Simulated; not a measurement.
# Angle-resolved view of monolayer VBrO, part 2 of 5

How far below the vacuum do the levels of monolayer VBrO lie, and where along the normal do they sit?

DFT, PBEsol+U, plane-wave PAW, default files, scalar-relativistic (the session's first sound run).

So far. Step 2 (The crystal that the slab is cut from): This run is spin-polarised, with a net moment of 4.00 μB a cell.

**3. Relaxation**

System of this step: VBrO. The cell holds 6 atoms: 2 Br, 2 V and 2 O. Its edges and angles: a = 3.380 Å, b = 3.775 Å, c = 20.527 Å, α = 90.0°, β = 90.0°, γ = 90.0°. It derives from VBrO. How the cell was made: sheets cut from a layered crystal; 1 sheet. Regions: L1, 1 atom (1 Br); L2, 1 atom (1 V); L3, 1 atom (1 O); in, 2 atoms (1 O and 1 V); rest, 1 atom (1 Br). Vacuum lies along c.

The cut or typed positions aren't at rest, and spectra shift with geometry, so the relaxation comes first. A dispersion term is on.

input.yaml

```yaml
crystal:
  lattice:
    - [3.38, 0.0, 0.0]
    - [0.0, 3.775, 0.0]
    - [0.0, 0.0, 20.5268]
  atoms:
    - { symbol: Br, position: [0.0, 0.5, 0.634624004] }
    - { symbol: V, position: [0.5, 0.5, 0.54268566], spin: 2.0 }
    - { symbol: O, position: [0.5, 0.0, 0.515186244] }
    - { symbol: O, position: [0.0, 0.5, 0.484813756] }
    - { symbol: V, position: [0.0, 0.0, 0.45731434], spin: 2.0 }
    - { symbol: Br, position: [0.5, 0.0, 0.365375996] }
magnetization:
  spin_polarized: true
kpoints:
  mp_grid: { grid: [6, 6, 1] }
scf:
  occupations: { method: fermi_dirac, width: 0.02 }
  n_extra_bands: 8
hamiltonian:
  xc: pbesol
  pseudopotentials: { kind: paw }
  dispersion: d3bj
  hubbard: [{ species: V, l: d, u_eff: 3.25 }]
output:
  forces: true
  write_potential: true
  volumetric_format: []
relax:
  f_tol: 0.03
  max_steps: 45
```

Launch:

```
$ dft run input.yaml --threads 4 --pin off --max-ram 12288MiB --backend cpu --events-out ev --progress --plain --runs-dir out
```

Numbers of over 12 decimals in the logs are rounded to 6 here.

Output:

```text
[...]
Crystal: 6 atoms, lattice volume = 261.912 Å³
Basis set: ecut = 420 eV, 5131 PW (Γ), exchange–correlation on 48×54×288 points (8 copies of the dense FFT grid, shifted against one another)
Bands: 34, of which v1, the nominal top of the filled ones, is band 26 counted from 1 (25 counted from 0)
Symmetry: 8 space group operations
[...]
k-points: 16 of 36
[...]
Starting moments: Σ|m| = 4 μB on 2 of 6 sites
[...]
SCF iter   1: F=—  HF=-12368.107296 eV  |F-HF|=—  |Δ(HF+E_count)|=         —  Δρ=3.75e-2 (↑3.47e-2 ↓3.75e-2)  dr2=1.47e1  dr2_m=2.20e-1  M=4.000 μB ∫|m|=4.593 μB  β_m=1.00  ethr=3.10e-3  ⟨swp⟩=10.3  Hψ=5673  notcnv=0
[...]
SCF iter  20: F=-12366.783028 eV  HF=-12366.783028 eV  |F-HF|=5.38e-8  |Δ(HF+E_count)|=   1.89e-7  Δρ=2.49e-5 (↑2.49e-5 ↓1.34e-5)  dr2=1.34e-6  dr2_m=6.12e-7  M=4.000 μB ∫|m|=4.231 μB  ethr=4.33e-8  ⟨swp⟩=11.9  Hψ=8479  notcnv=0
SCF 1 converged in 20 iterations: F = -12366.783028 eV  dr2 = 1.34e-6
[...]
relax step   1: F+E_penalty+E_count = -12366.78302828 eV  Δ(F+E_penalty+E_count) = +0.000e0 eV  max|allowed force component| = 6.183e-1 eV/Å  Δτ_max = 0.0000 Å  (20 SCF iters, dr2 threshold 2.25e-5 eV, accepted)
[...]
SCF iter   5: F=-12366.800852 eV  HF=-12366.800849 eV  |F-HF|=3.60e-6  |Δ(HF+E_count)|=   5.64e-6  Δρ=5.67e-5 (↑5.67e-5 ↓2.97e-5)  dr2=8.74e-6  dr2_m=1.97e-6  M=4.000 μB ∫|m|=4.234 μB  ethr=4.59e-8  ⟨swp⟩=11.0  Hψ=9543  notcnv=0
SCF 2 converged in 5 iterations: F = -12366.800852 eV  dr2 = 8.74e-6
relax step   2: F+E_penalty+E_count = -12366.80085228 eV  Δ(F+E_penalty+E_count) = -1.782e-2 eV  max|allowed force component| = 1.445e-1 eV/Å  Δτ_max = 0.0178 Å  (5 SCF iters, dr2 threshold 2.39e-5 eV, accepted)
SCF iter   1: F=—  HF=-12366.802768 eV  |F-HF|=—  |Δ(HF+E_count)|=         —  Δρ=1.39e-3 (↑1.39e-3 ↓5.07e-4)  dr2=2.42e-3  dr2_m=1.38e-3  M=4.000 μB ∫|m|=4.238 μB  β_m=0.30  ethr=1.96e-4  ⟨swp⟩=2.9  Hψ=2284  notcnv=0  defer=80
[...]
SCF iter   6: F=-12366.803961 eV  HF=-12366.803961 eV  |F-HF|=3.65e-7  |Δ(HF+E_count)|=   1.31e-6  Δρ=7.72e-6 (↑7.72e-6 ↓5.57e-6)  dr2=4.34e-7  dr2_m=9.54e-9  M=4.000 μB ∫|m|=4.244 μB  ethr=9.18e-10  ⟨swp⟩=8.4  Hψ=8091  notcnv=0
SCF 3 converged in 6 iterations: F = -12366.803961 eV  dr2 = 4.34e-7
relax step   3: F+E_penalty+E_count = -12366.80396082 eV  Δ(F+E_penalty+E_count) = -3.109e-3 eV  max|allowed force component| = 2.467e-2 eV/Å  Δτ_max = 0.0157 Å  (6 SCF iters, dr2 threshold 1.31e-6 eV, accepted)
[...]
SCF iter   2: F=-12366.803961 eV  HF=-12366.803961 eV  |F-HF|=8.00e-9  |Δ(HF+E_count)|=   7.12e-8  Δρ=2.60e-6 (↑2.60e-6 ↓1.23e-6)  dr2=1.36e-8  dr2_m=5.02e-9  M=4.000 μB ∫|m|=4.244 μB  ethr=1.92e-10  ⟨swp⟩=8.1  Hψ=7688  notcnv=0
SCF 4 converged in 2 iterations: F = -12366.803961 eV  dr2 = 1.36e-8
relax step   4: F+E_penalty+E_count = -12366.80396112 eV  Δ(F+E_penalty+E_count) = -3.018e-7 eV  max|allowed force component| = 2.471e-2 eV/Å  Δτ_max = 0.0000 Å  (2 SCF iters, accepted)
NSCF: frozen V_eff on 16 k-points
the band table was solved once a step of the walk had ended and its energy, with any forces and stress, was formed, with the checks that follow a solve (4829 applications of the Hamiltonian). They found nothing against the state; the energy, forces and stress were not computed again (output.eigenvalues in the input reference)
WARN: The output density's exchange-correlation potential varies sharply where the density is thin. Do not read a vacuum level from v_tot or v_xc, or from such a field of the output density. On a cell that repeats whose density bears no net charge and no dipole along the vacuum's axis use v_es (v_loc + v_h of the components); under efield.dipole_correction with no amplitude use v_es + v_field, which holds any externa [...]
SCF converged after 2 iterations
Magnetization: 4.0000 μB (28.0000 up, 24.0000 down)
Absolute magnetization: 4.2432 μB (∫|ρ↑−ρ↓|, with the PAW one-centre terms)
[...]
Per-site moments (μB) at R_I (Å): [(-0.023083, 1.036572), (1.542873, 0.813947), (-0.019404, 0.813947), (-0.019404, 0.813947), (1.542873, 0.813947), (-0.023083, 1.036572)]
Free energy (F): -12366.803961 eV
[...]
Internal energy: -12366.803961 eV  (E = F + TS)
E sigma→0 (E₀):  -12366.803961 eV
Fermi energy:    -0.347579 eV
[...]
--- Forces (eV/Å), atoms counted from 1 ---
  atom   1  Br     0.00000000    -0.00000000    -0.02268669
  atom   2  V      0.00000000    -0.00000000    -0.01859427
  atom   3  O      0.00000000     0.00000000     0.02470636
  atom   4  O      0.00000000    -0.00000000    -0.02470636
  atom   5  V      0.00000000     0.00000000     0.01859427
  atom   6  Br     0.00000000     0.00000000     0.02268669
  max |Σ_I F_I| component: 6.94e-18 eV/Å
--- Band table (eV; the first three rows and the last of 32) ---
  k-point 0 ↑: bands = [... 22 lower, -2.3809, -2.3809, -2.3712, -2.2945, -1.9750, -1.5030, 1.4328, 1.7535, ... 4 higher]
  k-point 1 ↑: bands = [... 22 lower, -2.7286, -2.6956, -2.4707, -1.9814, -1.7649, -1.4375, 0.9520, 1.1799, ... 4 higher]
  k-point 2 ↑: bands = [... 22 lower, -2.5455, -2.4774, -2.4544, -1.6754, -1.5430, -1.3578, 0.6987, 0.9368, ... 4 higher]
  k-point 15 ↓: bands = [... 22 lower, -3.0910, -3.0910, 1.5775, 1.5775, 2.9584, 2.9584, 3.3028, 3.3028, ... 4 higher]
Occupation matrices written to <dir>
--- The result so far, ahead of a search for a lower minimum behind the relaxation; the run's own can be another ---
--- Relaxed structure (4 steps of the walk, 4 accepted, 0 SCFs on fresh bases) ---
  F+E_penalty+E_count = -12366.80396112 eV   max|allowed force component| = 2.471e-2 eV/Å
  atoms:
    - { symbol: Br, position: [0.0, 0.500000, 0.634661] }
    - { symbol: V, position: [0.5, 0.500000, 0.544061] }
    - { symbol: O, position: [0.5, 2.571079690689585e-19, 0.516038] }
    - { symbol: O, position: [0.0, 0.500000, 0.483962] }
    - { symbol: V, position: [0.0, -4.151943429955166e-19, 0.455939] }
    - { symbol: Br, position: [0.5, 0, 0.365339] }
--- Search for a lower minimum behind the relaxation: the rows below count on from the relaxation's ---
SCF iter   1: F=—  HF=-12367.913041 eV  |F-HF|=—  |Δ(HF+E_count)|=         —  Δρ=3.69e-2 (↑3.69e-2 ↓3.58e-2)  dr2=1.49e1  dr2_m=2.92e-1  M=4.000 μB ∫|m|=4.565 μB  β_m=1.00  ethr=3.10e-3  ⟨swp⟩=10.4  Hψ=5712  notcnv=0
[...]
SCF iter  20: F=-12366.803961 eV  HF=-12366.803961 eV  |F-HF|=1.91e-9  |Δ(HF+E_count)|=   1.24e-7  Δρ=1.91e-6 (↑1.36e-6 ↓1.91e-6)  dr2=4.39e-9  dr2_m=5.10e-9  M=4.000 μB ∫|m|=4.244 μB  ethr=1.92e-10  ⟨swp⟩=1.6  Hψ=3015  notcnv=0
SCF 1 converged in 20 iterations: F = -12366.803961 eV  dr2 = 4.39e-9
Symmetry: 4 space group operations
k-points: 16 of 36 (time reversal used)
[...]
SCF iter   4: F=-12366.803961 eV  HF=-12366.803961 eV  |F-HF|=7.84e-9  |Δ(HF+E_count)|=   1.35e-7  Δρ=9.36e-7 (↑9.36e-7 ↓5.70e-7)  dr2=8.34e-9  dr2_m=1.49e-10  M=4.000 μB ∫|m|=4.244 μB  ethr=1.92e-10  ⟨swp⟩=1.0  Hψ=2304  notcnv=0
a single-point calculation of the run's input, under the relaxation's own `scf.mixing.negative_modes` where the relaxation goes by `scf.lower_state_search: light` itself or types `scf.max_iter`, was made at the relaxed geometry, from the atoms, in 28 SCF iterations in all. It converged -0.0 meV from the relaxation's final energy, with moments (-0.02, 1.54, -0.02, -0.02, 1.54, -0.02 Bohr magnetons, atom by atom), which does not count as lower, and the relaxation's result stands. No further magnetic order was relaxed to its end, and one can end lower (see `relax.adjacent_minimum`).
SCF converged after 2 iterations
Magnetization: 4.0000 μB (28.0000 up, 24.0000 down)
Absolute magnetization: 4.2432 μB (∫|ρ↑−ρ↓|, with the PAW one-centre terms)
[...]
Per-site moments (μB) at R_I (Å): [(-0.023083, 1.036572), (1.542873, 0.813947), (-0.019404, 0.813947), (-0.019404, 0.813947), (1.542873, 0.813947), (-0.023083, 1.036572)]
Free energy (F): -12366.803961 eV
[...]
Internal energy: -12366.803961 eV  (E = F + TS)
E sigma→0 (E₀):  -12366.803961 eV
Fermi energy:    -0.347579 eV
[...]
--- Forces (eV/Å), atoms counted from 1 ---
  atom   1  Br     0.00000000    -0.00000000    -0.02268669
  atom   2  V      0.00000000    -0.00000000    -0.01859427
  atom   3  O      0.00000000     0.00000000     0.02470636
  atom   4  O      0.00000000    -0.00000000    -0.02470636
  atom   5  V      0.00000000     0.00000000     0.01859427
  atom   6  Br     0.00000000     0.00000000     0.02268669
  max |Σ_I F_I| component: 6.94e-18 eV/Å
--- Band table (eV; the first three rows and the last of 32) ---
  k-point 0 ↑: bands = [... 22 lower, -2.3809, -2.3809, -2.3712, -2.2945, -1.9750, -1.5030, 1.4328, 1.7535, ... 4 higher]
  k-point 1 ↑: bands = [... 22 lower, -2.7286, -2.6956, -2.4707, -1.9814, -1.7649, -1.4375, 0.9520, 1.1799, ... 4 higher]
  k-point 2 ↑: bands = [... 22 lower, -2.5455, -2.4774, -2.4544, -1.6754, -1.5430, -1.3578, 0.6987, 0.9368, ... 4 higher]
  k-point 15 ↓: bands = [... 22 lower, -3.0910, -3.0910, 1.5775, 1.5775, 2.9584, 2.9584, 3.3028, 3.3028, ... 4 higher]
--- Relaxed structure (4 steps of the walk, 4 accepted, 0 SCFs on fresh bases) ---
  F+E_penalty+E_count = -12366.80396112 eV   max|allowed force component| = 2.471e-2 eV/Å
  atoms:
    - { symbol: Br, position: [0.0, 0.500000, 0.634661] }
    - { symbol: V, position: [0.5, 0.500000, 0.544061] }
    - { symbol: O, position: [0.5, 2.571079690689585e-19, 0.516038] }
    - { symbol: O, position: [0.0, 0.500000, 0.483962] }
    - { symbol: V, position: [0.0, -4.151943429955166e-19, 0.455939] }
    - { symbol: Br, position: [0.5, 0, 0.365339] }
```

Elapsed: 2 min, on 4 threads of AMD EPYC 7R13 (Zen 3), shared host; peak memory 1.3 GiB.

The steps of the relaxation:

| step | energy less that of the first step (eV) | largest force component (eV/Å) |
| --- | --- | --- |
| 1 | 0.0000 | 0.6183 |
| 2 | -0.0178 | 0.1445 |
| 3 | -0.0209 | 0.0247 |
| 4 | -0.0209 | 0.0247 |
| 4 | -0.0209 | 0.0247 |

The atoms that moved most (Å):

| atom | dx | dy | dz | length |
| --- | --- | --- | --- | --- |
| V2 | 0.000 | 0.000 | 0.028 | 0.028 |
| V5 | 0.000 | 0.000 | -0.028 | 0.028 |
| O3 | 0.000 | 0.000 | 0.017 | 0.017 |
| O4 | 0.000 | 0.000 | -0.017 | 0.017 |

The relaxed structure:

```xyz
6
Lattice="3.3800 0.0000 0.0000 0.0000 3.7750 0.0000 0.0000 0.0000 20.5268" Properties=species:S:1:pos:R:3
Br    0.0000    1.8875   13.0276
V     1.6900    1.8875   11.1678
O     1.6900    0.0000   10.5926
O     0.0000    1.8875    9.9342
V     0.0000    0.0000    9.3590
Br    1.6900    0.0000    7.4992
```

A gap read on the k-mesh alone can miss the band edges.

This step gave:

```
free energy                                                         : -12366.8040 eV
Fermi energy                                                        : -0.3476 eV
absolute magnetization                                              : 4.243 μB
site moments                                                        : -0.02308, 1.543, -0.01940, -0.01940, 1.543, -0.02308 μB
gap on the k-mesh                                                   : 1.431 eV
ionisation potential, upper face                                    : 6.268 eV
upper vacuum level less the lowest empty level (Kohn–Sham affinity) : 4.836 eV
ionisation potential, lower face                                    : 6.268 eV
```

The relaxation ends 3.5 meV an atom lower, with a largest force component of 0.025 eV/Å.

**4. Bands by layer**

The main run: bands along the zone's path, the projected DOS and the planar potential.

input.yaml

```yaml
crystal:
  lattice:
    - [3.38, 0.0, 0.0]
    - [0.0, 3.775, 0.0]
    - [0.0, 0.0, 20.5268]
  atoms:
    - { symbol: Br, position: [0.0, 0.5, 0.6346610766] }
    - { symbol: V, position: [0.5, 0.5, 0.54406118], spin: 2.0 }
    - { symbol: O, position: [0.5, 0.0, 0.516038031] }
    - { symbol: O, position: [0.0, 0.5, 0.483961969] }
    - { symbol: V, position: [0.0, 0.0, 0.45593882], spin: 2.0 }
    - { symbol: Br, position: [0.5, 0.0, 0.3653389234] }
magnetization:
  spin_polarized: true
kpoints:
  mp_grid: { grid: [8, 8, 1] }
scf:
  occupations: { method: fermi_dirac, width: 0.02 }
  n_extra_bands: 8
hamiltonian:
  xc: pbesol
  pseudopotentials: { kind: paw }
  hubbard: [{ species: V, l: d, u_eff: 3.25 }]
output:
  forces: true
  write_potential: true
  volumetric_format: []
  efg: { contact_densities: true }
  dos:
    projected: true
    de: 0.05
    e_range: [-30, 12]
    method: { smearing: { sigma: 0.12, scheme: gaussian } }
  eigenstates:
    kpoints:
      - [0.5, 0.0, 0.0]
      - [0.45833333, 0.0, 0.0]
      - [0.41666667, 0.0, 0.0]
      - [0.375, 0.0, 0.0]
      - [0.33333333, 0.0, 0.0]
      - [0.29166667, 0.0, 0.0]
      # [... 40 more points ...]
      - [0.5, 0.08333333, 0.0]
      - [0.5, 0.04166667, 0.0]
    e_range: [-8.0, 6.0]
    unfold:
      supercell_matrix: [[1, 0, 0], [0, 1, 0], [0, 0, 1]]
      layers:
        axis: 3
        edges: [0.170472, 0.434147, 0.565853, 0.568808, 0.829528]
```

Output:

```text
[...]
Crystal: 6 atoms, lattice volume = 261.912 Å³
Basis set: ecut = 420 eV, 5131 PW (Γ), exchange–correlation on 48×54×288 points (8 copies of the dense FFT grid, shifted against one another)
Bands: 34, of which v1, the nominal top of the filled ones, is band 26 counted from 1 (25 counted from 0)
Symmetry: 8 space group operations
[...]
k-points: 25 of 64
[...]
Starting moments: Σ|m| = 4 μB on 2 of 6 sites
[...]
SCF iter   1: F=—  HF=-12366.841775 eV  |F-HF|=—  |Δ(HF+E_count)|=         —  Δρ=3.69e-2 (↑3.69e-2 ↓3.59e-2)  dr2=1.49e1  dr2_m=2.95e-1  M=4.000 μB ∫|m|=4.568 μB  β_m=1.00  ethr=3.10e-3  ⟨swp⟩=10.6  Hψ=8832  notcnv=0
[...]
SCF iter  21: F=-12365.734102 eV  HF=-12365.734102 eV  |F-HF|=3.09e-10  |Δ(HF+E_count)|=   1.17e-8  Δρ=7.75e-7 (↑7.75e-7 ↓4.09e-7)  dr2=6.19e-10  dr2_m=7.05e-10  M=4.000 μB ∫|m|=4.244 μB  ethr=2.92e-11  ⟨swp⟩=7.0  Hψ=10852  notcnv=0
SCF 1 converged in 21 iterations: F = -12365.734102 eV  dr2 = 6.19e-10
[...]
Symmetry: 4 space group operations
k-points: 25 of 64 (time reversal used)
[...]
SCF iter   4: F=-12365.734102 eV  HF=-12365.734102 eV  |F-HF|=5.39e-9  |Δ(HF+E_count)|=   9.97e-8  Δρ=7.86e-7 (↑7.86e-7 ↓4.82e-7)  dr2=5.79e-9  dr2_m=1.04e-10  M=4.000 μB ∫|m|=4.244 μB  ethr=1.92e-10  ⟨swp⟩=1.0  Hψ=3600  notcnv=0
[...]
SCF converged after 21 iterations
[...]
Magnetization: 4.0000 μB (28.0000 up, 24.0000 down)
Absolute magnetization: 4.2427 μB (∫|ρ↑−ρ↓|, with the PAW one-centre terms)
[...]
Per-site moments (μB) at R_I (Å): [(-0.022969, 1.036572), (1.542813, 0.813947), (-0.019357, 0.813947), (-0.019357, 0.813947), (1.542813, 0.813947), (-0.022969, 1.036572)]
Free energy (F): -12365.734102 eV
[...]
Internal energy: -12365.734102 eV  (E = F + TS)
E sigma→0 (E₀):  -12365.734102 eV
Fermi energy:    -0.357969 eV
[...]
--- Forces (eV/Å), atoms counted from 1 ---
  atom   1  Br     0.00000000     0.00000000     0.05148004
  atom   2  V      0.00000000     0.00000000     0.01269551
  atom   3  O      0.00000000     0.00000000     0.03007202
  atom   4  O     -0.00000000    -0.00000000    -0.03007202
  atom   5  V      0.00000000    -0.00000000    -0.01269551
  atom   6  Br     0.00000000    -0.00000000    -0.05148004
  max |Σ_I F_I| component: 6.94e-18 eV/Å
--- PAW observables at the nuclei: V_zz in 10²¹ V/m², potentials from the cell's mean, atoms counted from 1 ---
  atom   1  Br V_zz =   -14.325196   η = 0.2667   by run symmetry: allowed
            electrostatic potential = -4900.370392 V   contact ρ = 292713.436256 e/Å³   contact ρ_s (e/Å³): all electrons +0.156026, valence +0.184779
  atom   2  V  V_zz =    -6.545236   η = 0.5823   by run symmetry: allowed
[...]
atom   3  O  V_zz =    +1.686974   η = 0.2063   by run symmetry: allowed
[...]
atom   4  O  V_zz =    +1.686974   η = 0.2063   by run symmetry: allowed
[...]
atom   5  V  V_zz =    -6.545236   η = 0.5823   by run symmetry: allowed
[...]
atom   6  Br V_zz =   -14.325196   η = 0.2667   by run symmetry: allowed
[...]
--- Band table (eV; the first three rows and the last of 50) ---
  k-point 0 ↑: bands = [... 22 lower, -2.3812, -2.3812, -2.3716, -2.2945, -1.9754, -1.5030, 1.4327, 1.7535, ... 4 higher]
  k-point 1 ↑: bands = [... 22 lower, -2.7062, -2.6681, -2.4570, -2.0844, -1.8558, -1.4478, 1.0987, 1.3181, ... 4 higher]
  k-point 2 ↑: bands = [... 22 lower, -2.6412, -2.5664, -2.4730, -1.7594, -1.5480, -1.4947, 0.7526, 0.9952, ... 4 higher]
  k-point 24 ↓: bands = [... 22 lower, -3.0912, -3.0912, 1.5775, 1.5775, 2.9581, 2.9581, 3.3030, 3.3030, ... 4 higher]
Occupation matrices written to <dir>
```

It took 2.7 min on 4 threads; peak memory 1.6 GiB; 10 min of CPU time.

This step gave:

```yaml
free_energy: -12365.7341 eV
fermi_energy: -0.3580 eV
magnetization: 4 μB
site_moments: -0.02297, 1.543, -0.01936, -0.01936, 1.543, -0.02297 μB
gap_on_the_k_mesh: 1.430 eV
zero_of_energy: valence-band maximum
share_of_occupied_states_in_no_projected_shell: 0.0061 of the occupied states in the window
upper_vacuum_level_less_the_lowest_empty_level_kohn_sham_affinity: 4.838 eV
```

A(k,E), total, spin up over k along the path and E. Zero: valence-band maximum.

Values in eV⁻¹, 12 rows by 16 columns, each cell a mean:
```
3.17 3.27 3.63 3.40 2.70 1.55 1.17 0.95 1.14 1.85 1.86 1.57 1.49 1.71 2.03 2.84
1.76 1.49 1.06 0.76 0.98 1.75 1.81 1.84 1.86 1.82 1.45 0.90 0.81 0.96 1.70 1.88
0.37 0.33 0.30 0.26 0.26 0.35 0.48 0.47 0.47 0.58 1.01 1.50 1.58 1.44 0.73 0.39
1.72 1.22 1.07 0.69 0.47 0.55 0.70 1.03 1.06 1.00 1.34 1.56 1.46 1.00 1.10 1.71
2.44 2.92 2.82 2.37 2.43 2.75 2.86 2.44 2.76 3.16 2.72 2.31 2.40 3.02 3.07 2.47
2.15 2.31 2.65 4.26 4.91 4.21 3.27 3.31 2.54 0.97 0.97 1.27 1.46 2.01 2.17 2.12
2.40 2.43 3.13 4.00 3.53 3.27 3.15 2.41 2.82 3.98 3.64 3.49 3.38 3.25 3.32 2.53
2.34 1.98 3.11 1.88 1.87 1.93 1.55 1.96 1.97 2.14 2.15 2.02 2.42 2.02 1.58 2.28
1.88 3.36 1.37 0.83 0.81 1.22 2.03 1.18 1.35 2.18 3.63 4.27 3.60 2.51 1.83 1.55
3.54 2.05 1.77 1.75 1.77 2.13 2.80 4.04 3.56 2.18 1.17 0.72 0.93 1.83 2.63 3.64
1.23 1.44 1.71 1.74 1.66 1.29 1.14 1.33 1.67 1.80 0.63 0.31 0.33 0.81 1.87 1.40
0.18 0.21 0.27 0.39 0.46 0.58 0.45 0.23 0.21 0.50 1.58 1.71 1.73 1.45 0.37 0.19
```
Columns: k along the path (Å⁻¹) from 0 to 3.52 (not evenly spaced); rows upwards: E (eV) from -7.00 to 3.21.

A(k,E), total, spin dn over k along the path and E. Zero: valence-band maximum.

Values in eV⁻¹, 12 rows by 16 columns, each cell a mean:
```
0.84 0.79 0.81 1.03 1.21 1.65 2.26 2.56 2.44 2.23 2.07 1.86 1.83 1.91 1.90 1.07
0.21 0.22 0.22 0.23 0.24 0.26 0.30 0.32 0.31 0.31 0.37 0.48 0.50 0.43 0.29 0.22
0.15 0.15 0.15 0.16 0.17 0.16 0.16 0.16 0.16 0.15 0.14 0.15 0.15 0.15 0.15 0.15
0.26 0.22 0.20 0.22 0.24 0.22 0.21 0.21 0.18 0.14 0.13 0.13 0.13 0.14 0.18 0.25
1.79 1.63 1.09 1.16 1.54 1.36 1.39 1.46 0.93 0.26 0.20 0.20 0.21 0.29 0.95 1.76
0.61 1.06 2.26 3.39 3.05 2.73 2.05 1.90 2.39 1.83 0.92 0.90 1.17 1.94 1.54 0.63
2.83 2.24 3.36 3.13 3.11 2.80 2.51 1.77 1.88 3.80 3.74 3.48 3.39 3.52 3.47 3.19
1.73 3.24 2.10 1.15 1.11 1.87 2.15 2.14 2.00 1.98 3.65 3.88 3.06 1.46 1.04 1.29
3.49 2.37 1.89 1.49 1.42 1.77 2.97 3.50 3.33 2.86 2.39 2.45 3.03 3.41 3.12 3.51
2.41 2.34 2.06 2.13 2.06 1.66 1.16 1.85 2.30 1.52 0.57 0.41 0.46 1.02 2.61 2.50
0.32 0.36 0.52 0.76 0.89 0.99 0.97 0.62 0.45 1.07 1.74 1.71 1.74 1.60 0.55 0.32
0.11 0.11 0.11 0.12 0.13 0.15 0.15 0.12 0.12 0.15 0.24 0.40 0.37 0.20 0.13 0.11
```
Columns: k along the path (Å⁻¹) from 0 to 3.52 (not evenly spaced); rows upwards: E (eV) from -7.00 to 3.21.

A(k,E), top over k along the path and E. Zero: valence-band maximum.

Ten even steps from '0' (0.03 eV⁻¹) to '9' (3.62 eV⁻¹), each cell a mean:
```
111011111111111111111111111111
001111000000000000000000000000
000000000000000000000000000000
000000000000000000000000000000
000000000000000000000000000000
000000000000000000000000000000
110000000000000000000000000011
223211111111111110000000011222
444443343333333211111000111234
111246899644444431000011123311
112235545775443454222223453211
233446433466544467789888643222
532244444346643358954444455555
222442111111345543443222211112
013310000000011111145443211100
234200000000001111123444444322
432110000001111111111122233444
110000000000001100000000001111
000000000000000000000000000000
000000000000000000000000000000
000000000000000000000000000000
000000000000000000000000000000
```
Columns: k along the path (Å⁻¹) from 0 to 3.52 (not evenly spaced); rows upwards: E (eV) from -7.00 to 3.21.

(Part 2 of 5 ends here.)

[Logs are printed without paths, hosts, clocks, repeated set-up lines and the standing remarks that a program may print on its own settings, such as how far it seeks lower states.]

[Hosts, paths, dates, database ids (printed as entryN), source tags and the programs' standing remarks are cut or masked in the printed files.]

[Maps of the electrostatic potential energy from the program leave out the sawtooth potential of an applied field or a dipole correction, so their vacuum need not be flat; work functions include it.]
